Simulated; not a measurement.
## Ru (P6_3/mmc): ballistic conductance

Aim: how many channels does Ru (P6_3/mmc) offer at the Fermi level, and how does that depend on direction?

Method: plane-wave DFT, r2SCAN, PAW files; ballistic transport by layer matching (Landauer), zero bias.

### Step 1. The starting structure

The structure is hexagonal, space group P6_3/mmc (No. 194). The conventional cell has a = 2.706 Å, b = 2.706 Å, c = 4.282 Å, α = 90.00°, β = 90.00°, γ = 120.00°. Ru has 12 Ru at 2.65 to 2.71 Å nearest.

Structure file:

```cif
data_structure
_symmetry_space_group_name_H-M 'P6_3/mmc'
_symmetry_Int_Tables_number 194
_cell_length_a 2.7058
_cell_length_b 2.7058
_cell_length_c 4.2819
_cell_angle_alpha 90.000
_cell_angle_beta 90.000
_cell_angle_gamma 120.000
_cell_volume 27.15
loop_
_atom_site_label
_atom_site_type_symbol
_atom_site_symmetry_multiplicity
_atom_site_Wyckoff_symbol
_atom_site_fract_x
_atom_site_fract_y
_atom_site_fract_z
_atom_site_occupancy
Ru1 Ru 2 c 0.33333 0.66667 0.25000 1
```

### Step 2. The bulk crystal

A single point of the primitive cell comes first: the pressure and the density of states show where the cell and the Fermi level stand, and the states by energy give velocity sums over the whole Fermi surface.

input.yaml

```yaml
crystal:
  lattice:
    - [2.7058, 0.0, 0.0]
    - [-1.3529, 2.3432915376, 0.0]
    - [0.0, 0.0, 4.2819]
  atoms:
    - { symbol: Ru, position: [0.3333333333, 0.6666666667, 0.25] }
    - { symbol: Ru, position: [0.6666666667, 0.3333333333, 0.75] }
hamiltonian:
  xc: r2scan
scf:
  occupations: { method: methfessel_paxton, width: 0.05 }
kpoints:
  mp_grid: { grid: [17, 17, 10] }
output:
  states_by_energy: { minimum_broadening: 0.025 }
  dos: { projected: false, e_range: [-8, 6], de: 0.05 }
  forces: true
  stress: true
```

Command:

```bash
dft run input.yaml --threads 4 --pin off --max-ram 9216MiB --backend cpu --events-out ev --progress --plain --runs-dir out
```

Numbers of over 12 decimals in the logs are rounded to 6 here.

The log of the run:

```text
Engine: dft, aarch64-unknown-linux-gnu
Pseudopotentials: kind: paw
Pseudopotential: Ru, paw, valence charge 16, recommended cutoff 500 eV (meta_gga), Ru.paw
Functional definition: r2SCAN
  parameter k0 = 0.174
  parameter k1 = 0.065
  parameter a1 = 4.9479
  exchange = r2scan_x(k0 = k0, k1 = k1, a1 = a1)
  correlation = r2scan_c
Crystal: 2 atoms, lattice volume = 27.149 Å³
Basis set: ecut = 500 eV, 687 PW (Γ), exchange–correlation on 80×80×128 points (64 copies of the dense FFT grid, shifted against one another)
Bands: 20, of which v1, the nominal top of the filled ones, is band 16 counted from 1 (15 counted from 0)
Symmetry: 24 space group operations
Space group: P63/mmc (ITA 194), of the structure as read, at distance tolerance 3.0e-5 Å
k-points: 198 of 2890
Non-local potential: Ru, projectors of the file, l = 0: 3, l = 1: 2, l = 2: 2, l = 3: 1
PAW form: soft (Blöchl's): semilocal exchange-correlation on the pseudo side does not see the compensation charge
PAW frozen core: Ru, regenerated for the run's functional (the file was generated under x = pbe(κ = 0.804, μ = 0.219515), c = pbe(β = 0.066725))
PAW one-centre angular grid: Ru, 590 points (default); XC on 160 Gauss nodes
Initial density: superposition of atomic densities (neutral atoms: chi_scale 0, normalization atom), corrected by the library's trained network
Initial wavefunctions: pseudopotential atomic-orbital guess
Functional: x = r2scan, c = r2scan; τ floored in thin density (d = 2e-4 eV/Å³)
SCF iter   1: F=—  HF=-11781.377368 eV  |F-HF|=—  |Δ(HF+E_count)|=         —  Δρ=1.10e-2  dr2=1.06e-2  dr2_τ=1.43e-2  ethr=1.77e-3  ⟨swp⟩=5.1  Hψ=16212  notcnv=0
preconditioner: auto → none  [metal: Δε(μ)=0.003 eV  Ē_g=6.100 eV  σ=0.050 eV  W_gap=0.05  n_scr=8 (ndim 8)  ℏωp=28.5 eV  f_vac=0.000  D(μ)=2.98/eV (n_scr^D=36)  sad-step TF]
SCF iter   2: F=—  HF=-11781.398348 eV  |F-HF|=—  |Δ(HF+E_count)|=   2.10e-2  S|Δr|=    0.00e0  Δρ=6.02e-3  dr2=2.48e-3  dr2_τ=1.98e-4  ethr=3.32e-5  ⟨swp⟩=2.0  Hψ=9433  notcnv=0  defer=54
SCF iter   3: F=—  HF=-11781.401370 eV  |F-HF|=—  |Δ(HF+E_count)|=   3.02e-3  S|Δr|=    0.00e0  Δρ=1.16e-3  dr2=1.93e-4  dr2_τ=3.52e-5  ethr=7.77e-6  ⟨swp⟩=2.0  Hψ=5975  notcnv=0  defer=54
SCF iter   4: F=—  HF=-11781.401530 eV  |F-HF|=—  |Δ(HF+E_count)|=   1.60e-4  S|Δr|=    0.00e0  Δρ=2.74e-4  dr2=9.86e-6  dr2_τ=1.65e-6  ethr=6.02e-7  ⟨swp⟩=2.1  Hψ=6622  notcnv=0  defer=54
SCF iter   5: F=—  HF=-11781.401562 eV  |F-HF|=—  |Δ(HF+E_count)|=   3.20e-5  S|Δr|=    0.00e0  Δρ=8.24e-5  dr2=6.82e-7  dr2_τ=2.13e-7  ethr=3.08e-8  ⟨swp⟩=2.0  Hψ=7004  notcnv=0  defer=54
SCF iter   6: F=-11781.401563 eV  HF=-11781.401563 eV  |F-HF|=1.11e-8  |Δ(HF+E_count)|=   1.01e-6  S|Δr|=    0.00e0  Δρ=1.83e-5  dr2=3.65e-8  dr2_τ=9.84e-9  ethr=3.13e-10  ⟨swp⟩=6.8  Hψ=19157  notcnv=0
SCF 1 converged in 6 iterations: F = -11781.401563 eV  dr2 = 3.65e-8
  greatest PAW one-centre occupation: 0.996 electrons in one spin orbital (limit 2), on the Ru atom at site 1 (counted from 0), in its partial waves of l = 1
NSCF: frozen V_eff on 8 k-points
SCF converged after 6 iterations
Stability not checked: this state was not tested for a lower state beside it, because cold or Methfessel-Paxton smearing, or corrected tetrahedra, fill the levels in a way that the test cannot read (fill_not_monotonic; see scf.lower_state_search)
Free energy (F): -11781.401563 eV
Harris-Foulkes:  -11781.401563 eV  (|F-HF|=1.11e-8)
Internal energy: -11781.401320 eV  (E = F + TS)
E sigma→0 (E₀):  -11781.401502 eV
Entropy (-TS):   -0.000243 eV (-0.122 meV/atom)
Fermi energy:    23.417082 eV
--- Per-component energies (eV) ---
  E_band       = -138.168256
  E_kinetic    = 1028.019905
  E_local      = -2512.588437  (includes V_loc(G=0)·N_el)
  E_nonlocal   = 685.504185
  E_hartree    = 806.853709
  E_xc         = -368.460523
  E_vxc        = -533.810797  (∫ρ·V_xc dr)
  E_paw        = -6957.653179  (= ΣΔE_a)
  E_vpaw       = -456.574618  (= ΣTr[D̂ρ^β])
  E_aug_tail   = 0.000202  (compensation charges beyond the density's cutoff)
  E_vtau       = 37.568500  (kinetic-family band-sum trace: ∫τ·v_τ [+ j·A + Jᵃ·Aᵃ] dr)
  E_ewald      = -4462.455271
  E_core_change = -0.621911  (= ΣΔE_core)
  E_smearing   = -0.000243  (= −TS)
  E_closure    = 0.000000  (closes the sum)
  Σ components = -11781.401563   (vs F -11781.401563, Δ=0.00e0)
--- Forces (eV/Å), atoms counted from 1 ---
  atom   1  Ru    -0.00000000    -0.00000000     0.00000000
  atom   2  Ru    -0.00000000     0.00000000    -0.00000000
  max |Σ_I F_I| component: 1.39e-17 eV/Å
--- Stress (GPa, compression-positive) ---
       -1.666022       0.000000      -0.000000
        0.000000      -1.666022      -0.000000
       -0.000000      -0.000000      -2.863277
  P = ⅓ Tr σ = -2.0651 GPa (-20.651 kbar)
--- Band table (eV; the first three rows and the last of 198) ---
  k-point 0: bands = [... 12 lower, 20.8764, 21.3906, 21.3906, 21.9310, 21.9310, 24.6228, 24.6228, 24.7459]
  k-point 1: bands = [... 12 lower, 20.8177, 21.3216, 21.3216, 22.0958, 22.0958, 24.3528, 24.6292, 24.6292]
  k-point 2: bands = [... 12 lower, 20.6612, 21.1415, 21.1415, 22.4899, 22.4899, 23.3955, 24.6180, 24.6180]
  k-point 197: bands = [... 12 lower, 20.5311, 20.5311, 22.1782, 22.1782, 24.7014, 24.7014, 31.8677, 31.8677]
```

Run time: 2.3 min. Hardware: 4 threads of Arm Neoverse V2, shared host; peak memory 1.3 GiB.

The column dr2 measures how far the density is from self-consistency, as an energy; F and HF (Harris–Foulkes) agree once it is small.

This step gave:

| Item | Value |
| --- | --- |
| free energy | -11781.4016 eV |
| energy at zero smearing | -11781.4015 eV |
| Fermi energy | 23.42 eV |
| pressure | -2.065 GPa |

The density of states has structure finer than the step of the table below, so its rows give means over 0.25 eV, whole bins alone (the curve runs from -8 to 1.4 eV). Peaks (eV: height): -5.600: 3.48, -4.650: 3.70, -4.050: 3.18, -2.950: 3.97, -2.300: 3.89, -1.600: 3.50.

Cut short of the highest computed levels, where the bands run out. Density of states against energy, zero at the Fermi level; means over each step:

```tsv
energy (eV)	density of states (states/eV a cell)
-7.75	0.0901
-7.50	0.116
-7.25	0.144
-7.00	0.177
-6.75	0.221
-6.50	0.749
-6.25	1.87
-6.00	2.68
-5.75	3.20
-5.50	3.00
-5.25	2.32
-5.00	1.84
-4.75	2.62
-4.50	2.53
-4.25	2.16
-4.00	3.01
-3.75	2.58
-3.50	1.15
-3.25	2.09
-3.00	3.69
-2.75	2.82
-2.50	2.86
-2.25	3.33
-2.00	2.64
-1.75	3.10
-1.50	3.01
-1.25	2.29
-1.00	1.76
-0.75	1.79
-0.50	1.72
-0.25	1.66
0.00	1.59
0.25	1.59
0.50	1.72
0.75	1.98
1.00	2.63
1.25	3.15
```

The pressure of -2.1 GPa shows that this functional would shrink the cell, by an amount that the stiffness sets; the lattice is kept as given.

### Step 3. Current along the normal of (001)

The cell is set up so that its first two vectors span the (001) plane. A perfect crystal passes every channel, so the count of right-moving states at the Fermi level is the result. The mesh across the current, 36×36, is finer than the density's, because channels open and close sharply across the zone. Energies from -0.27 to 0.27 eV in steps of 0.036 eV cover the slope of the Fermi function at 300 K, so the program can form a conductance.

input.yaml

```yaml
crystal:
  lattice:
    - [2.7058, 0.0, 0.0]
    - [-1.3529, 2.3432915376, 0.0]
    - [0.0, 0.0, 4.2819]
  atoms:
    - { symbol: Ru, position: [0.6666666667, 0.3333333333, 0.25] }
    - { symbol: Ru, position: [0.3333333333, 0.6666666667, 0.75] }
hamiltonian:
  xc: r2scan
scf:
  occupations: { method: methfessel_paxton, width: 0.05 }
kpoints:
  mp_grid: { grid: [17, 17, 9] }
output:
  transmission:
    leads: [[0, 0]]
    kmesh: [36, 36]
    e_range: [-0.27, 0.27]
    de: 0.036
```

The log of the run:

```text
[...]
Crystal: 2 atoms, lattice volume = 27.149 Å³
Basis set: ecut = 500 eV, 687 PW (Γ), exchange–correlation on 80×80×128 points (64 copies of the dense FFT grid, shifted against one another)
Bands: 20, of which v1, the nominal top of the filled ones, is band 16 counted from 1 (15 counted from 0)
Symmetry: 24 space group operations
[...]
k-points: 165 of 2601
[...]
SCF iter   1: F=—  HF=-11781.381292 eV  |F-HF|=—  |Δ(HF+E_count)|=         —  Δρ=1.10e-2  dr2=1.09e-2  dr2_τ=1.45e-2  ethr=1.77e-3  ⟨swp⟩=5.1  Hψ=13567  notcnv=0
[...]
SCF iter   6: F=-11781.405372 eV  HF=-11781.405372 eV  |F-HF|=1.97e-8  |Δ(HF+E_count)|=   8.67e-7  S|Δr|=    0.00e0  Δρ=1.74e-5  dr2=3.08e-8  dr2_τ=8.71e-9  ethr=3.13e-10  ⟨swp⟩=4.9  Hψ=11016  notcnv=0
SCF 1 converged in 6 iterations: F = -11781.405372 eV  dr2 = 3.08e-8
[...]
transmission: 104 of 1016 steps passed
transmission: 208 of 1016 steps passed
[...]
transmission: 1016 of 1016 steps passed
SCF converged after 6 iterations
[...]
Free energy (F): -11781.405372 eV
[...]
Internal energy: -11781.405178 eV  (E = F + TS)
E sigma→0 (E₀):  -11781.405323 eV
Entropy (-TS):   -0.000193 eV (-0.097 meV/atom)
Fermi energy:    23.409361 eV
[...]
--- Band table (eV; the first three rows and the last of 165) ---
  k-point 0: bands = [... 12 lower, 20.8750, 21.3905, 21.3905, 21.9293, 21.9293, 24.6209, 24.6209, 24.7449]
  k-point 1: bands = [... 12 lower, 20.8029, 21.3059, 21.3059, 22.1296, 22.1296, 24.2660, 24.6281, 24.6281]
  k-point 2: bands = [... 12 lower, 20.6171, 21.0920, 21.0920, 22.5927, 22.5927, 23.1448, 24.6050, 24.6050]
  k-point 164: bands = [... 12 lower, 20.5022, 20.5678, 22.0816, 22.3518, 24.6459, 24.7441, 31.8015, 31.8258]
--- Transmission ---
  basis      : 61 plane waves across, 8 finite elements along
  points     : 127, standing for a mesh of 36 x 36
  filling    : by the input's occupations and mesh, since the crystals that have channels conduct as metals do. If one of these is a semiconductor, that mesh has misplaced its level
  energies   : 16 from -0.270000 to 0.270000 eV about the Fermi level, 0.036000 eV apart; the leads are filled to 0.000000 eV, and channels, transmission and decay are at 0.018000 eV
  crystal 0  : Ru2, at the sites [0, 0], period 4.2819 Å: whole cells are its period
    offset         : up to 0.0000 Å between an atom of the period and one for which it stands
    filled         : 12.7 meV over the level at which it is neutral
    channels       : 1.334877e0 a spin
    conductance    : 1.6457e15 S/m² at 300 K; may be off by some 0.0 % by where its bands' edges are placed, 3.6 % from the k-mesh, 0.4 % from the distance to neutral
    slowest decay  : 0.0367 /Å at (0.3056, 0.0000)
```

Elapsed: 40 s, on 4 threads; peak memory 0.4 GiB; 1.8 min of CPU time.

This step gave:

```
free energy                                : -11781.4054 eV
Fermi energy                               : 23.41 eV
cell area                                  : 6.340 Å²
ballistic conductance of the lead          : 1.65e15 S/m²
estimated errors of the lead's conductance : 0, 3.6, 0.4 % (band edges, k-mesh, distance from neutral)
lead conductance per cell                  : 1.347 G₀
```

Per spin. Open channels, zone mean, lead against energy, zero at the Fermi level:

```tsv
energy (eV)	open channels, zone mean, lead
-0.270	1.43
-0.234	1.42
-0.198	1.50
-0.162	1.47
-0.126	1.44
-0.090	1.40
-0.054	1.39
-0.018	1.35
0.018	1.33
0.054	1.33
0.090	1.35
0.126	1.39
0.162	1.36
0.198	1.36
0.234	1.34
0.270	1.38
```

Open channels over k1 and k2. At -0.0180 eV from the Fermi level (the log's summary may quote the solved energy on the other side of it).

Ten even steps from '_' (0.00) to '@' (3.00), each cell a mean:
```
@@@@@@@@++------::____::::------@@@@@@@@@@@@------------------------##@@
==%%@@@@@@==----____________::--==@@@@@@@@==--------------------------==
----****@@**----______________..--****@@**------------------------------
--------------::--------------------::----------------------------------
--::________--::++++++++++++++++++++==----..______::::------------------
--__________----************************==--..________..----------------
--::________----****************************==::________::--------------
----::______----******************************++--::______--------------
--------..__----**********************************==--..__----------****
%%%%%%====::----****************@@@@@@##**************==::----==%%%%@@@@
@@@@@@@@@@----..****************@@@@@@@@%%**************++..--++@@@@@@@@
@@@@@@@@@@##------++**************%%@@@@@@****************------####@@@@
==%%%%====------__::==**************######****************----__::--====
----------------____..--==********************************----____..----
----------------..______::--++****************************----________--
------------------__________::==**************************----__________
--------------------....______..--==**********************----________..
------------------------::::::::----..--------------------..--::::::::--
----------------------------------##------................------##------
--------------------------------@@@@@@@@----..____________----##@@@@@@**
%%%%==------------------------%%@@@@@@@@%%----::__________------%%@@@@@@
@@@@@@------------------------++@@@@@@@@@@----------::::----------++@@@@
```
Columns: k1 (b1) from -0.5 to 0.472; rows upwards: k2 (b2) from -0.5 to 0.472.

K parallel (0, 0); listed up to 1.5 Å⁻¹. Im kz of the slowest decaying states against energy, zero at the Fermi level:

```tsv
energy (eV)	decay 1 (Å⁻¹)	decay 2 (Å⁻¹)	decay 3 (Å⁻¹)
-0.270	0.485	0.714	-
-0.234	0.486	0.718	-
-0.198	0.487	0.722	-
-0.162	0.487	0.726	1.50
-0.126	0.487	0.731	1.50
-0.090	0.487	0.735	1.49
-0.054	0.487	0.739	1.49
-0.018	0.487	0.743	1.49
0.018	0.486	0.747	1.48
0.054	0.486	0.751	1.48
0.090	0.485	0.755	1.48
0.126	0.484	0.758	1.47
0.162	0.483	0.762	1.47
0.198	0.481	0.766	1.47
0.234	0.480	0.770	1.46
0.270	0.478	0.774	1.46
```

The program's largest error estimate for it is 3.6 %, from the k-mesh.

By hand: G/A = G0 N/A = 7.748×10⁻⁵ S × 1.347 / 6.340×10⁻²⁰ m² = 1.65×10¹⁵ S/m², with N the thermal mean of the channels per spin.

(Part 1 of 3 ends here.)

[Logs are printed without paths, hosts, clocks, repeated set-up lines and the standing remarks that a program may print on its own settings, such as how far it seeks lower states.]

[Hosts, paths, dates, database ids (printed as entryN), source tags and the programs' standing remarks are cut or masked in the printed files.]
